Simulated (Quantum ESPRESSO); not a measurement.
# AlN (Fm-3m): interpolated phonons against the q mesh, part 2 of 2

How many wavevectors do the phonons of AlN (Fm-3m) need?

Quantum ESPRESSO 7.5; DFT LDA, scalar-relativistic, plane waves, GBRV ultrasoft pseudopotentials.

So far, highest frequency (cm⁻¹): 891 in steps 7, 13 and 18. The relaxed cell has a = 4.018 Å (conventional setting).

**19. Density of states, q mesh 2×2×2**

matdyn.in

```
&INPUT
  asr    = 'crystal'
  flfrc  = 'x.fc'
  dos    = .true.
  fldos  = 'x.dos'
  nk1    = 19
  nk2    = 19
  nk3    = 19
  deltaE = 1.0
/
```

Command:

```
$ matdyn.x -in matdyn.in > matdyn.out
```

Elapsed: 15 s, on 1 thread of Intel Xeon 6975P-C (Granite Rapids), shared host.

The phonon density of states has structure finer than the step of the table below, so its rows give means over 25 cm⁻¹, whole bins alone (the curve runs from 0 to 890 cm⁻¹). Peaks (cm⁻¹: height): total 305.0: 0.0275, 485.0: 0.0256, 550.0: 0.0275, 725.0: 0.00898; Al 305.0: 0.0258, 485.0: 0.0118, 550.0: 0.0108; N 490.0: 0.0139, 550.0: 0.0167, 725.0: 0.00852.

Tetrahedra. The phonon density of states by wavenumber; means over each step; values in 1/cm⁻¹/cell:

```tsv
wavenumber (cm⁻¹)	total	Al	N
25	1.0e-5	6.0e-6	2.0e-6
50	4.9e-5	3.3e-5	1.7e-5
75	1.5e-4	1.0e-4	5.1e-5
100	3.1e-4	2.1e-4	1.0e-4
125	5.2e-4	3.5e-4	1.7e-4
150	8.1e-4	5.6e-4	2.5e-4
175	0.00120	8.5e-4	3.5e-4
200	0.00177	0.00129	4.7e-4
225	0.00260	0.00199	6.1e-4
250	0.00408	0.00330	7.7e-4
275	0.00782	0.00688	9.4e-4
300	0.0186	0.0172	0.00140
325	0.0158	0.0145	0.00137
350	0.0104	0.00944	9.3e-4
375	0.00806	0.00731	7.5e-4
400	0.00681	0.00614	6.7e-4
425	0.00549	0.00474	7.5e-4
450	0.00745	0.00243	0.00502
475	0.0210	0.00827	0.0127
500	0.0209	0.00739	0.0135
525	0.0143	0.00433	0.00993
550	0.0212	0.00745	0.0138
575	0.0128	0.00356	0.00925
600	0.0104	0.00334	0.00709
625	0.00585	0.00176	0.00409
650	0.00189	9.9e-4	9.0e-4
675	0.00477	3.5e-4	0.00442
700	0.00706	1.7e-4	0.00689
725	0.00782	4.5e-4	0.00737
750	0.00578	7.5e-4	0.00503
775	0.00447	9.1e-4	0.00356
800	0.00347	9.2e-4	0.00255
825	0.00281	8.4e-4	0.00197
850	0.00217	7.0e-4	0.00147
875	0.00125	4.2e-4	8.3e-4
```

**20. The two compared: q mesh 4x4x4 and q mesh 2x2x2**

Worked out from the results:

* root-mean-square difference on the path: 14.1 cm⁻¹
* largest difference on the path: 44 cm⁻¹

The two runs side by side. Further quantities:

```tsv
quantity	q mesh 4x4x4	q mesh 2x2x2
CPU time (s, shared host)	380	73
```

**21. Linear response on the mesh, q mesh 3×3×3**

Linear response treats each wavevector in the unit cell, with no supercell; the 3×3×3 mesh fixes the range of the force constants to be had.

It starts from a fresh copy of the ground state of step 4.

ph.in

```
phonons
&INPUTPH
  prefix = 'x'
  outdir = './tmp'
  fildyn = 'x.dyn'
  tr2_ph = 1.0d-18
  epsil  = .true.
  ldisp  = .true.
  nq1    = 3
  nq2    = 3
  nq3    = 3
/
```

Command:

```
$ OMP_NUM_THREADS=1 mpirun -n 2 ph.x -nk 2 -in ph.in > ph.out
```

The job ended after 93 s (2 MPI ranks).

Read from the output:

- lowest mode on the q mesh (acoustic ones at the zone centre apart): 267.1 cm⁻¹

Frequencies (cm⁻¹) at each irreducible wavevector; negative means imaginary. Frequencies by wavevector:

```tsv
q (fractions)	star	mode 1	mode 2	mode 3	mode 4	mode 5	mode 6
0 0 0	1	-6.42	-6.42	-6.42	476.5	476.5	476.5
0 0 0.3333	8	267.1	267.1	469.2	469.2	547.6	829.7
0 0.3333 0.3333	6	308.6	308.6	457.4	557.8	557.8	745.3
0 0.3333 -0.3333	12	324.8	430.9	496.7	520.7	677.5	696.8
```

**22. Fourier transform to real space, q mesh 3×3×3**

q2r.in

```
&INPUT
  fildyn = 'x.dyn'
  zasr   = 'crystal'
  flfrc  = 'x.fc'
/
```

Command:

```
$ q2r.x < q2r.in > q2r.out
```

It took 0.8 s on 1 thread.

**23. Interpolated phonon bands, q mesh 3×3×3**

matdyn.in

```
&INPUT
  asr              = 'crystal'
  flfrc            = 'x.fc'
  flfrq            = 'x.freq'
  flvec            = 'x.modes'
  q_in_band_form   = .true.
  q_in_cryst_coord = .true.
/
8
  0.0000000   0.0000000   0.0000000  12  ! GAMMA
  0.0000000   0.5000000   0.5000000  12  ! X
  0.0000000   0.6250000   0.3750000   1  ! U
 -0.3750000   0.3750000  -0.0000000  12  ! K
  0.0000000   0.0000000   0.0000000  12  ! GAMMA
  0.0000000   0.5000000  -0.0000000  12  ! L
 -0.2500000   0.5000000   0.2500000  12  ! W
  0.0000000   0.5000000   0.5000000   1  ! X
```

Command:

```
$ matdyn.x -in matdyn.in > matdyn.out
```

It took 0.77 s on 1 thread.

Matdyn.x, sum rule crystal. Phonon branches along the path, in cm⁻¹:

```tsv
point	branch 1	branch 2	branch 3	branch 4	branch 5	branch 6
Γ	0	0	0	476	476	891
halfway	269	269	407	527	527	777
X	316	316	434	599	599	759
halfway	321	356	435	586	620	747
U	327	435	442	552	666	712
jump to K	327	435	442	552	666	712
halfway	233	320	447	464	544	811
Γ	0	0	0	476	476	891
halfway	212	212	432	469	469	855
L	317	317	471	471	684	772
halfway	331	369	511	579	588	742
W	393	414	414	588	680	680
halfway	355	356	434	594	623	736
X	316	316	434	599	599	759
```

**24. Sums over the zone, q mesh 3×3×3**

matdyn.in

```
&INPUT
  asr    = 'crystal'
  flfrc  = 'x.fc'
  dos    = .true.
  fldos  = 'x.dos'
  nk1    = 19
  nk2    = 19
  nk3    = 19
  deltaE = 1.0
/
```

Command:

```
$ matdyn.x -in matdyn.in > matdyn.out
```

Elapsed: 15 s, on 1 thread.

Numbers from this step:

```yaml
zero_point_energy_per_atom: 92.31 meV
heat_capacity_at_300_k: 15.89 J/(mol atoms K)
vibrational_entropy_at_300_k: 10.25 J/(mol atoms K)
```

The phonon density of states has structure finer than the step of the table below, so its rows give means over 25 cm⁻¹, whole bins alone (the curve runs from 0 to 890 cm⁻¹). Peaks (cm⁻¹: height): total 325.0: 0.0312, 485.0: 0.0200, 545.0: 0.0191, 745.0: 0.0166; Al 325.0: 0.0300, 465.0: 0.00724; N 500.0: 0.0133, 545.0: 0.0131, 745.0: 0.0160.

Tetrahedra. The phonon density of states by wavenumber; means over each step; values in 1/cm⁻¹/cell:

```tsv
wavenumber (cm⁻¹)	total	Al	N
25	1.3e-5	6.5e-6	4.0e-6
50	7.9e-5	5.3e-5	2.6e-5
75	2.1e-4	1.4e-4	7.0e-5
100	4.3e-4	2.9e-4	1.4e-4
125	6.6e-4	4.6e-4	2.1e-4
150	0.00102	7.2e-4	3.0e-4
175	0.00145	0.00105	4.0e-4
200	0.00201	0.00150	5.1e-4
225	0.00281	0.00218	6.3e-4
250	0.00398	0.00324	7.5e-4
275	0.00603	0.00518	8.5e-4
300	0.0111	0.0101	9.5e-4
325	0.0240	0.0230	0.00104
350	0.0123	0.0117	5.8e-4
375	0.00882	0.00837	4.4e-4
400	0.00727	0.00688	3.9e-4
425	0.00386	0.00335	5.0e-4
450	0.00900	0.00583	0.00317
475	0.0190	0.00705	0.0119
500	0.0189	0.00628	0.0126
525	0.0147	0.00518	0.00951
550	0.0174	0.00530	0.0121
575	0.0118	0.00238	0.00939
600	0.00956	0.00245	0.00710
625	0.00712	0.00152	0.00559
650	0.00514	8.7e-4	0.00427
675	0.00148	2.4e-4	0.00124
700	0.00278	8.5e-6	0.00277
725	0.00846	1.1e-4	0.00835
750	0.0120	6.3e-4	0.0113
775	0.00665	9.9e-4	0.00566
800	0.00410	0.00102	0.00308
825	0.00294	8.9e-4	0.00204
850	0.00201	6.7e-4	0.00134
875	0.00101	3.4e-4	6.6e-4
```

**25. The two compared: q mesh 4x4x4 and q mesh 3x3x3**

Numbers from this step:

```
root-mean-square difference on the path : 13.7 cm⁻¹
largest difference on the path          : 41.3 cm⁻¹
```

The two runs side by side. Further quantities:

```tsv
quantity	q mesh 4x4x4	q mesh 3x3x3
CPU time (s, shared host)	380	180
```

**26. Outcome**

* space group after relaxation: Fm-3m
* volume per atom: 8.11 Å³
* gap on the k-mesh: 4.57 eV
* highest optical zone-centre mode (no LO-TO term): 476.5 cm⁻¹
* highest mode moved by the LO-TO term: 891.1 cm⁻¹
* mean high-frequency dielectric constant: 5.11
* largest Born charge in size (third of the trace): 2.97 e
* mean static dielectric constant: 17.9
* q mesh: 4×4×4
* lowest mode on the q mesh (acoustic ones at the zone centre apart): 219.5 cm⁻¹
* zero-point energy per atom: 92.6 meV
* heat capacity at 300 K: 15.9 J/(mol atoms K)
* vibrational entropy at 300 K: 10.1 J/(mol atoms K)
* imaginary modes on the q mesh: none

What this shows: On the path the q mesh 1x1x1 and the q mesh 4x4x4 part by 136.6 cm⁻¹ in the root mean square and 302 cm⁻¹ at most; the first costs 6 % of the second's CPU time. On the path the q mesh 2x2x2 and the q mesh 4x4x4 part by 14.1 cm⁻¹ in the root mean square and 44 cm⁻¹ at most; the first costs 19 % of the second's CPU time. On the path the q mesh 3x3x3 and the q mesh 4x4x4 part by 13.7 cm⁻¹ in the root mean square and 41 cm⁻¹ at most; the first costs 47 % of the second's CPU time. The two densest meshes still part, so the bands between solved points are not converged. Each mesh is exact only on its own points: even meshes hold the zone-boundary points at one half, odd ones interpolate them. AlN (Fm-3m) is dynamically stable on the 4×4×4 mesh; its spectrum reaches 891 cm⁻¹. At the LDA level the optical modes of AlN (Fm-3m) at the zone centre (no LO-TO term) lie at 477 cm⁻¹. Along the directions run, the highest mode that the macroscopic field moves lies at 891 cm⁻¹. Lattice motion raises the mean dielectric constant from 5.109 to 17.87. The Born charge of Al is 2.960 e against a formal charge of +3, close to the ionic value. The Lyddane-Sachs-Teller relation holds: (ωLO/ωTO)² is 3.50 and ε₀/ε∞ is 3.50. These are harmonic frequencies at zero temperature: anharmonic shifts and linewidths and thermal expansion are left out. The structure comes from a database and need not be the phase that is stable at ambient conditions.

[Host names and launcher messages were left out of these logs when they were recorded.]

[Logs are printed without paths, hosts, clocks, repeated set-up lines and the standing remarks that a program may print on its own settings, such as how far it seeks lower states.]

[Hosts, paths, dates, database ids (printed as entryN), source tags and the programs' standing remarks are cut or masked in the printed files.]
